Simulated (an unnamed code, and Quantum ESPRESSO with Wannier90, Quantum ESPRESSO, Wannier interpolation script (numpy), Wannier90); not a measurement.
# Do two codes agree on the Hall response of FeCo?

The same cell of FeCo goes through two programs. Which numbers are robust?

Method: PBE, plane waves, spinors with spin–orbit coupling; Wannier interpolation, in the unnamed code, and Quantum ESPRESSO with Wannier90.

**1. Starting point**

It takes space group Pm-3m (No. 221, cubic). The conventional cell has a = 2.857 Å, b = 2.857 Å, c = 2.857 Å, α = 90.00°, β = 90.00°, γ = 90.00°. Nearest to Fe lie 8 Co at 2.47 Å. Nearest to Co lie 8 Fe at 2.47 Å. Farther neighbours are not listed.

The cell is taken from the Crystallography Open Database. 

**2. SCF on spinors, the unnamed code**

Anomalous and spin Hall currents need spin–orbit coupling here, so the states are spinors from the start. The run fixes the density and the energy scale for the windows of the Wannier step. With the coupling on, the direction of the moments lowers the symmetry and decides which components may be finite. A path through the zone is solved too, as a test for the model.

Starting order: parallel moments, majority spin along (0.58, 0.58, 0.58).

input.yaml

```yaml
crystal:
  lattice:
    - [2.857, 0.0, 0.0]
    - [0.0, 2.857, 0.0]
    - [0.0, 0.0, 2.857]
  atoms:
    - { symbol: Fe, position: [0.5, 0.5, 0.5], spin: 2.8, spin_axis: [0.57735027, 0.57735027, 0.57735027] }
    - { symbol: Co, position: [0.0, 0.0, 0.0], spin: 1.8, spin_axis: [0.57735027, 0.57735027, 0.57735027] }
kpoints:
  mp_grid: { grid: [7, 7, 7] }
  band_path:
    path:
      - [0.0, 0.0, 0.0]
      - [0.0, 0.5, 0.0]
      - [0.5, 0.5, 0.0]
      - [0.0, 0.0, 0.0]
      - [0.5, 0.5, 0.5]
      - [0.0, 0.5, 0.0]
    npoints: 15
scf:
  occupations: { method: fermi_dirac, width: 0.05 }
  n_extra_bands: 21
  max_iter: 120
  lower_state_search: "off"
hamiltonian:
  xc: pbe
  pseudopotentials: { kind: nc_fr }
magnetization:
  noncollinear: true
  spin_orbit: true
basis:
  ecutwfc: 1040.0
output:
  write_bands: true
  eigenvalues: true
checkpoint:
  write: ck
```

On the command line:

```console
dft run input.yaml --threads 8 --pin off --max-ram 16384MiB --backend cpu --events-out ev --progress --plain --runs-dir out
```

Numbers of over 12 decimals in the logs are rounded to 6 here.

What it wrote:

```text
Warning: basis.ecutwfc = 1040 eV is below the records' recommended 1306.14654 eV, and the density's cutoff is lower with it unless basis.ecutrho_ratio is high enough to keep the records' density cutoff: compare with a run at a higher cutoff
scf.n_extra_bands = 21 over 33 filled bands (N_el = 33.0): the run solves 54 bands
Engine: dft, aarch64-unknown-linux-gnu
Pseudopotentials: kind: nc_fr
[...]
k-point 0: bands = [... 29 lower, 17.2846, 17.3092, 17.3537, 17.3900, 19.2345, 19.2345, 19.9302, 19.9679, ... 17 higher]
  k-point 1: bands = [... 29 lower, 17.2173, 17.2301, 17.2674, 17.3733, 19.0208, 19.3127, 19.5474, 19.5909, ... 17 higher]
  k-point 2: bands = [... 29 lower, 16.9306, 17.1996, 17.2383, 17.6493, 18.4154, 18.7869, 18.8291, 19.4828, ... 17 higher]
  k-point 43: bands = [... 29 lower, 16.3934, 16.4374, 16.4446, 19.0246, 19.0260, 19.9048, 19.9060, 22.7021, ... 17 higher]
[key lines of the parts left out:]
SCF converged after 16 iterations
Magnetization: |M| = 4.5521 μB,  M = (+2.6282, +2.6282, +2.6282) μB
Free energy (F): -7574.040079 eV
Fermi energy:    18.413922 eV
```

Elapsed: 15 s, on 8 threads of Arm Neoverse V2, shared host; peak memory 0.84 GiB; 1.9 min of CPU time.

Numbers from this step:

```
Fermi energy  : 18.41 eV
magnetization : 4.552 μB
```

The run ends ferromagnetic, in the typed pattern.

The cutoff lies under the one recommended for these potentials, to save time; total energies need not be converged at it.

**3. Wannier functions**

Hall sums need up to millions of k-points, far too many to solve directly. Wannier functions carry the Hamiltonian from a coarse mesh to any point. States in the frozen window are kept exactly on the mesh, and the wide outer window gives the s and p orbitals states to project on.

Trial orbitals: Fe 4s, Fe 4p, Fe 3d, Co 4s, Co 4p and Co 3d (36 spinor functions). The windows are counted from the Fermi energy of the run before: outer to 48.0 eV above it, frozen to 3.0 eV.

input.yaml, the sections that differ from step 2:

```yaml
kpoints:
  mp_grid: { grid: [7, 7, 7] }
checkpoint:
  read: ck
  post_process_only: true
output:
  wannier:
    kmesh: [5, 5, 5]
    projections:
      - { species: Fe, l: s, shell: 4 }
      - { species: Fe, l: p, shell: 4 }
      - { species: Fe, l: d, shell: 3 }
      - { species: Co, l: s, shell: 4 }
      - { species: Co, l: p, shell: 4 }
      - { species: Co, l: d, shell: 3 }
    seedname: w
    disentanglement:
      window: [9.17, 66.41]
      frozen_window: [9.17, 21.41]
      conv_tol: 1.0e-07
      mix: 1.0
    minimise: true
    stability_check: false
    conv_tol: 1.0e-05
    max_iter: 1500
    write_tb: true
    ahc: { kmesh: [15, 15, 15], sigma_tolerance_s_per_cm: 25.0 }
# crystal, scf, hamiltonian, magnetization, basis: as in step 2
```

What it wrote:

```text
[...]
Fe: the file doesn't list 4p, so it is added from the neutral free atom
Co: the file doesn't list 4p, so it is added from the neutral free atom
[...]
Crystal: 2 atoms, lattice volume = 23.320 Å³
Basis set: ecut = 1040 eV, 1791 PW (Γ)
Bands: 54, of which v1, the nominal top of the filled ones, is band 33 counted from 1 (32 counted from 0)
Symmetry: 6 space group operations + 6 with time reversal
[...]
k-point 1: bands = [... 29 lower, 17.2173, 17.2301, 17.2674, 17.3733, 19.0208, 19.3127, 19.5474, 19.5909, ... 17 higher]
  k-point 2: bands = [... 29 lower, 16.9306, 17.1996, 17.2383, 17.6493, 18.4154, 18.7869, 18.8291, 19.4828, ... 17 higher]
  k-point 43: bands = [... 29 lower, 16.3934, 16.4374, 16.4446, 19.0246, 19.0260, 19.9048, 19.9060, 22.7021, ... 17 higher]
Wannier search: line search 1 of at most 1500: gauge-dependent spread (as the search counts it) 14.1030773 Å², largest recent change 3.5e0 Å² against conv_tol 1.0e-5 Å², 0 stops escaped
[key lines of the parts left out:]
Magnetization: |M| = 4.5521 μB,  M = (+2.6282, +2.6282, +2.6282) μB
Free energy (F): -7574.040079 eV
Fermi energy:    18.413922 eV
```

Run time: 40 s. Hardware: 8 threads; peak memory 1.4 GiB.

Read from the output:

```yaml
gauge_invariant_spread: 20.03 Å²
total_spread: 32.44 Å²
line_searches_of_the_spread: 19
subspace_iterations: 45
```

The run warns that some states missed the solver's threshold; the test on the path below shows whether that reached the model.

**4. Sums over the zone**

The Berry curvature peaks sharply where spin–orbit coupling splits states near the Fermi energy, so the sum is repeated on finer meshes, and a temperature smooths the occupation step.

A script picks the subspace from the projections, lowers the spread by a short descent, and takes spin and orbital operators from the orthonormalised projections. Pairs of states closer than 0.02 eV are damped in the spin and orbital sums (the key broadening serves the optics alone). Meshes are rounded to multiples of the Wannier mesh, and the results are averaged over the point group, which imposes its zeros and equalities. The tops of the windows are set anew from the energies on the Wannier mesh. Vectors are given as (σ_yz, σ_zx, σ_xy). The axis is that of the majority spin, which the programs print as a positive magnetization (up less down electrons); the magnetic moment of electrons points against their spin, so papers that count along it give the other sign.

berry.in

```
seed = w
model = projections
fermi_energy = 18.41392
temperature = 300
threads = 8
electrons = 17
moments = 1.586 1.586 1.586  1.032 1.032 1.032
meshes = 35 35 35  75 75 75  110 110 110
reduce_mesh = true
outer_window = 9.17 66.16
frozen_window = 9.17 21.41
subspace_iterations = 15
spread_steps = 150
start = atomic
broadening = 0.05
plane = -0.5 -0.0 -0.5  1 0 0  0 0 1
plane_points = 61
node_window = 0.2
node_mesh = 14
tight_binding_limit = true
bands_file = bands.tsv
path = 0 0 0  0 0.5 0  0.5 0.5 0  0 0 0  0.5 0.5 0.5  0 0.5 0
check_window = 1.5
```

On the command line:

```console
python berry.py berry.in
```

What it wrote:

```text
Wannier interpolation of Berry-phase quantities

 bands 88, functions 36, k-points 125 (5 5 5), neighbours 6
 states in the outer window: 64 to 71; frozen: 20 to 24
 subspace: Omega_I = 20.1129 A^2 after 15 iterations; least singular value of the projections 7.36e-02; spread descent 46 steps; share on the trial orbitals 0.9892
 total spread 32.7271 A^2
   n      centre (A)                     spread (A^2)
   1    1.4285    1.4285    1.4285     1.3157
   2    1.4285    1.4285    1.4285     1.3165
   3    1.4285    1.4285    1.4285     1.5025
   4    1.4285    1.4285    1.4285     1.5372
   5    1.4285    1.4285    1.4285     1.5025
   6    1.4285    1.4285    1.4285     1.5373
[...]
sums are averaged over 12 operations of the point group (6 with time reversal)
 Fermi level of the model for 17 electrons at 300 K: 18.4199 eV (+6 meV from the typed one)

 bands on the path within 1.5 eV of the Fermi level: miss against the run's own, r.m.s. 5.4 meV, largest 37 meV (1188 levels)
 model ready after 21 s

 anomalous Hall conductivity at the Fermi level (S/cm)
   mesh            T = 0: yz          zx          xy    |  T: yz          zx          xy       seconds   points summed
   35   35   35       -127.8      -127.8      -127.8  |      -129.5      -129.5      -129.5      15.1     42875
   75   75   75       -146.4      -146.4      -146.4  |      -136.1      -136.1      -136.1      14.9     43000
  110  110  110       -141.8      -141.8      -141.8  |      -144.1      -144.1      -144.1      43.8    128000
 mesh 35 35 35: spin Hall z:xy x:yz y:zx     435.0     435.0     435.0; orbital    2068.9    2068.9    2068.9; Nernst  -0.103  -0.103  -0.103
 mesh 75 75 75: spin Hall z:xy x:yz y:zx     374.9     374.9     374.9; orbital    2055.3    2055.3    2055.3; Nernst  -0.148  -0.148  -0.148
 mesh 110 110 110: spin Hall z:xy x:yz y:zx     416.0     416.0     416.0; orbital    2068.1    2068.1    2068.1; Nernst  -0.148  -0.148  -0.148
 without the off-diagonal position elements, mesh 75 75 75, at T:      -133.7      -133.7      -133.7
 largest part removed by the averaging on the shifted mesh 35 35 35 (noise of model and mesh): ahc 12, shc 61, ohc 41

 at the Fermi level, T = 300 K: states below 17.000, density of states 1.273 /eV a cell
 anomalous Nernst conductivity yz zx xy (A/(m K)):    -0.148    -0.148    -0.148
 plasma energies xx yy zz (eV):    6.288    6.288    6.288
 spin moment of the model (muB):    2.670    2.670    2.670
 orbital moment about the atoms (muB):   0.0812   0.0812   0.0812
 spin Hall conductivity ((hbar/e) S/cm); rows current, columns field
   x         0.0     -189.1      189.1
           226.4       28.9      416.0
          -226.4     -416.0      -28.9
   y       -28.9     -226.4     -416.0
           189.1        0.0     -189.1
           416.0      226.4       28.9
   z        28.9      416.0      226.4
          -416.0      -28.9     -226.4
          -189.1      189.1        0.0
 orbital (atom-centred) Hall conductivity ((hbar/e) S/cm); rows current, columns field
   x         0.0       -4.1        4.1
            -3.8        0.2     2068.1
             3.8    -2068.1       -0.2
   y        -0.2        3.8    -2068.1
             4.1        0.0       -4.1
          2068.1       -3.8        0.2
   z         0.2     2068.1       -3.8
         -2068.1       -0.2        3.8
            -4.1        4.1        0.0
[...]
curvature map on 61 x 61 points: largest |Omega| x y z (A^2)       47.7        6.0       47.9

 touching points of neighbouring bands within 0.2 eV: 12 found (6 s; the search isn't exhaustive)
    k (fractional)              lower band  E-EF (eV)  Chern number
  -0.1039  -0.3094   0.0000       19       0.195 line or unresolved
  -0.3094  -0.1039   0.0000       19       0.195 line or unresolved
  -0.3094   0.0000  -0.1039       19       0.195 line or unresolved
   0.0000  -0.3094  -0.1039       19       0.195 line or unresolved
   0.0000  -0.1039  -0.3094       19       0.195 line or unresolved
  -0.1039   0.0000  -0.3094       19       0.195 line or unresolved
   0.0624   0.0624   0.3582       19       0.107 line or unresolved
   0.0624   0.3582   0.0624       19       0.107 line or unresolved
   0.3582   0.0624   0.0624       19       0.107 line or unresolved
  -0.0092   0.0097   0.4434       20      -0.183       +1
   0.4434  -0.0092   0.0097       20      -0.183       +1
  -0.0092   0.4434   0.0097       20      -0.183       +1

 done after 116 s
```

Wall time 1.9 min (8 threads); peak memory 0.59 GiB; 12 min of CPU time.

The model follows the run's bands within 1.5 eV of the Fermi energy to 5.4 meV r.m.s. and 37 meV at worst, inside the 50 and 400 meV that were set as limits.

On the meshes from coarse to fine the Hall conductivity along the spin axis at 300 K reads -224, -236 and -250 S/cm. The last step changes it by about 6 %, in the same direction as the step before and not much less, so it is still drifting.

T = 300 K, mesh [110, 110, 110]. The anomalous Hall conductivity, yz = zx = xy by shift of the Fermi energy, zero at the neutral filling:

```
shift of the Fermi energy (eV)  anomalous Hall conductivity, yz = zx = xy (S/cm)
                         -1.50                                               448
                         -1.35                                             -20.4
                         -1.20                                              -359
                         -1.05                                              -321
                         -0.95                                              -199
                         -0.80                                              -148
                         -0.65                                              -100
                         -0.50                                             -73.5
                         -0.35                                             -69.7
                         -0.20                                              -154
                         -0.05                                              -150
                          0.00                                              -144
                          0.05                                              -130
                          0.20                                              29.1
                          0.35                                              -214
                          0.50                                              -490
                          0.65                                              -248
                          0.80                                             -17.7
                          0.95                                               103
                          1.05                                             -39.7
                          1.20                                              -123
                          1.35                                               -23
                          1.50                                             -31.6
```

**5. Self-consistent run, Quantum ESPRESSO**

The second program starts from the same cell and the same pattern of moments (typed as fractions of the valence charge, somewhat larger).

Starting order: parallel moments, majority spin along (0.58, 0.58, 0.58).

scf.in

```
&control
  calculation = 'scf', prefix = 'w', outdir = './tmp', pseudo_dir = './pseudo'
/
&system
  ibrav = 0, nat = 2, ntyp = 2
  ecutwfc = 82
  occupations = 'smearing', smearing = 'fd', degauss = 0.003675
  nbnd = 55
  noncolin = .true., lspinorb = .true.
  starting_magnetization(1) = 0.262, angle1(1) = 54.7356, angle2(1) = 45.0000
  starting_magnetization(2) = 0.159, angle1(2) = 54.7356, angle2(2) = 45.0000
/
&electrons
  conv_thr = 1e-09, mixing_beta = 0.4, mixing_mode = 'plain', electron_maxstep = 100
/
CELL_PARAMETERS angstrom
 2.85700000 0.00000000 0.00000000
 0.00000000 2.85700000 0.00000000
 0.00000000 0.00000000 2.85700000
ATOMIC_SPECIES
 Fe 1.0 Fe.upf
 Co 1.0 Co.upf
ATOMIC_POSITIONS crystal
 Fe 0.50000000 0.50000000 0.50000000
 Co 0.00000000 0.00000000 0.00000000
K_POINTS automatic
 7 7 7 0 0 0
```

On the command line:

```console
OMP_NUM_THREADS=1 mpirun -n 8 pw.x -nk 8 -in scf.in > scf.out
```

What it wrote:

```text
[excerpt: banner, timings and solver notes left out]
Program PWSCF v.7.5 starts
     bravais-lattice index     =            0
     lattice parameter (alat)  =       5.3989  a.u.
     unit-cell volume          =     157.3719 (a.u.)^3
     number of atoms/cell      =            2
     number of atomic types    =            2
     number of electrons       =        33.00
     number of Kohn-Sham states=           55
[...]
Called by *egterg:
     Called by h_psi:
     General routines
     Parallel routines
=------------------------------------------------------------------------------=
   JOB DONE.
=------------------------------------------------------------------------------=
=------------------------------------------------------------------------------=
   JOB DONE.
=------------------------------------------------------------------------------=
[key lines of the parts left out:]
total magnetization       =     2.63     2.63     2.63 Bohr mag/cell
!    total energy              =    -556.69030471 Ry
the Fermi energy is    18.4146 ev
convergence has been achieved in  12 iterations
```

Numbers from this step:

```
Fermi energy           : 18.41 eV
magnetization          : 2.63, 2.63, 2.63 μB
absolute magnetization : 4.89 μB
```

The run ends ferromagnetic, in the typed pattern.

**6. Non-self-consistent run**

This interface needs every point of a uniform mesh, without symmetry, and many empty states for the outer window.

nscf.in

```
&control
  calculation = 'nscf', prefix = 'w', outdir = './tmp', pseudo_dir = './pseudo', verbosity = 'low'
/
&system
  ibrav = 0, nat = 2, ntyp = 2
  ecutwfc = 82
  occupations = 'smearing', smearing = 'fd', degauss = 0.003675
  nbnd = 90
  noncolin = .true., lspinorb = .true.
  starting_magnetization(1) = 0.262, angle1(1) = 54.7356, angle2(1) = 45.0000
  starting_magnetization(2) = 0.159, angle1(2) = 54.7356, angle2(2) = 45.0000
  nosym = .true., noinv = .true.
/
&electrons
  conv_thr = 1e-09, mixing_beta = 0.4, mixing_mode = 'plain', electron_maxstep = 100, diago_full_acc = .true.
/
CELL_PARAMETERS angstrom
 2.85700000 0.00000000 0.00000000
 0.00000000 2.85700000 0.00000000
 0.00000000 0.00000000 2.85700000
ATOMIC_SPECIES
 Fe 1.0 Fe.upf
 Co 1.0 Co.upf
ATOMIC_POSITIONS crystal
 Fe 0.50000000 0.50000000 0.50000000
 Co 0.00000000 0.00000000 0.00000000
K_POINTS crystal
125
 0.0000000000 0.0000000000 0.0000000000 0.00800000
 0.0000000000 0.0000000000 0.2000000000 0.00800000
 0.0000000000 0.0000000000 0.4000000000 0.00800000
 ... (the rest of the uniform mesh)
```

On the command line:

```console
OMP_NUM_THREADS=1 mpirun -n 8 pw.x -nk 8 -in nscf.in > nscf.out
```

What it wrote:

```text
[excerpt: banner, timings and solver notes left out]
[banner, memory and clock lines left out]
     bravais-lattice index     =            0
     lattice parameter (alat)  =       5.3989  a.u.
     unit-cell volume          =     157.3719 (a.u.)^3
     number of atoms/cell      =            2
     number of atomic types    =            2
     number of electrons       =        33.00
     number of Kohn-Sham states=           90
     kinetic-energy cutoff     =      82.0000  Ry
     charge density cutoff     =     328.0000  Ry
[...]
new r_m :   0.3572 (alat units)  1.9287 (a.u.) for type    2
     The potential is recalculated from file :
     ./tmp/w.save/charge-density
     Starting wfcs are   40 randomized atomic wfcs +   50 random wfcs
     Band Structure Calculation
     End of band structure calculation
     Number of k-points >= 100: set verbosity='high' to print the bands.
     the Fermi energy is    18.4035 ev
     (compare with:    18.4146 eV, computed in scf)
     XML data file, pseudopotentials, collected wavefunctions
```

**7. Overlaps, projections and spin matrices**

Overlaps between neighbouring points give spreads and the position operator; the spin matrices serve the spin current.

pw2wan.in

```
&inputpp
  outdir = './tmp', prefix = 'w', seedname = 'w'
  write_mmn = .true., write_amn = .true., write_spn = .true., spn_formatted = .true.
/
```

On the command line:

```console
OMP_NUM_THREADS=1 mpirun -n 8 pw2wannier90.x -in pw2wan.in > pw2wannier90.out
```

What it wrote:

```text
[excerpt: banner, timings and solver notes left out]
[banner, memory and clock lines left out]
     Reading nscf_save data
     ./tmp/w.save/
     IMPORTANT: XC functional enforced from input :
     Exchange-correlation= PBE
                           (   1   4   3   4   0   0   0)
     Any further DFT definition will be discarded
     Please, verify this is what you really want
     Reading collected, re-writing distributed wavefunctions
      Spin CASE ( non-collinear )
  Wannier mode is: standalone
  -----------------
  *** Reading nnkp
  -----------------
[...]
0.500000    0.500000    0.500000  1  1  1    1.000000
[... cut ...]
  *** Compute  A projections
  Number of local k points =      125
  AMN calculated
  ---------------
  *** Compute  M
  ---------------
  Number of local k points =      125
  MMN calculated
  ------------------
  *** Compute  Spin
  ------------------
  Number of local k points =      125
  SPIN calculated
  *** Orbital terms are not computed
  *** SHC terms are not computed
  ----------------
  *** Write bands
  ----------------
  *** Plot info is not printed
  *** Parity info is not printed
  ------------
  *** Stop pp
  ------------
     Internal routines:
     Internal routines:
```

(Continued in part 2 of 2.)

[Logs and program files are shortened in this print: banners, set-up blocks, solver, clock and traceback lines can be left out without a mark of their own.]

[Logs are printed without paths, hosts, clocks, repeated set-up lines and the standing remarks that a program may print on its own settings, such as how far it seeks lower states.]

[Hosts, paths, dates, database ids (printed as entryN), source tags and the programs' standing remarks are cut or masked in the printed files.]

[Where a cell is said to come from a database of computed structures, the database is the Materials Project.]

[Lattice constants of own cells that a recipe calls measured were typed without a cited source.]
